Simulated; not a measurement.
Computed results, one entry a study.

```cif
data_cdo
_symmetry_space_group_name_H-M 'Fm-3m'
_symmetry_Int_Tables_number 225
_cell_length_a 4.6902
_cell_length_b 4.6902
_cell_length_c 4.6902
_cell_angle_alpha 90.000
_cell_angle_beta 90.000
_cell_angle_gamma 90.000
_cell_volume 103.17
loop_
_atom_site_label
_atom_site_type_symbol
_atom_site_symmetry_multiplicity
_atom_site_Wyckoff_symbol
_atom_site_fract_x
_atom_site_fract_y
_atom_site_fract_z
_atom_site_occupancy
Cd1 Cd 4 a 0.00000 0.00000 0.00000 1
O1 O 4 b 0.50000 0.00000 0.00000 1
_calc_subject 'CdO (Monteponite, Fm-3m): phonons and vibrational spectra'
_calc_method 'DFT PBEsol, scalar-relativistic, plane waves, PAW'
_calc_program 'unnamed code'
_calc_settings_of_one_run 'cutoff 420 eV, 18×18×18 k-mesh, Methfessel-Paxton occupations, smearing width 0.2 eV'
_calc_cost '3 runs, 25 s in all on 4 threads of Arm Neoverse V1, shared host (the runs of this entry)'
_calc_notes 'With no gap, or one that is small against the smearing, the frequencies hang on the k mesh and the smearing, most of all near Kohn anomalies. A semilocal functional can close a gap that the real compound would have, so the metallic treatment may be an artefact of the level. These are harmonic frequencies at zero temperature: anharmonic shifts, linewidths and thermal expansion are left out.'
_calc_space_group_after_relaxation_within_0p01_a 'Fm-3m'
_calc_volume_per_atom '12.9 Å³'
_calc_electronic_character 'no gap on this mesh'
_calc_highest_optical_mode_at_the_zone_centre_no_lo_to_term '253 cm⁻¹'
_calc_lowest_optical_zone_centre_mode '253 cm⁻¹'
_calc_imaginary_modes_at_gamma_the_only_wavevector_solved 'none'
```

[Logs are printed without paths, hosts, clocks, repeated set-up lines and the standing remarks that a program may print on its own settings, such as how far it seeks lower states.]

[Hosts, paths, dates, database ids (printed as entryN), source tags and the programs' standing remarks are cut or masked in the printed files.]
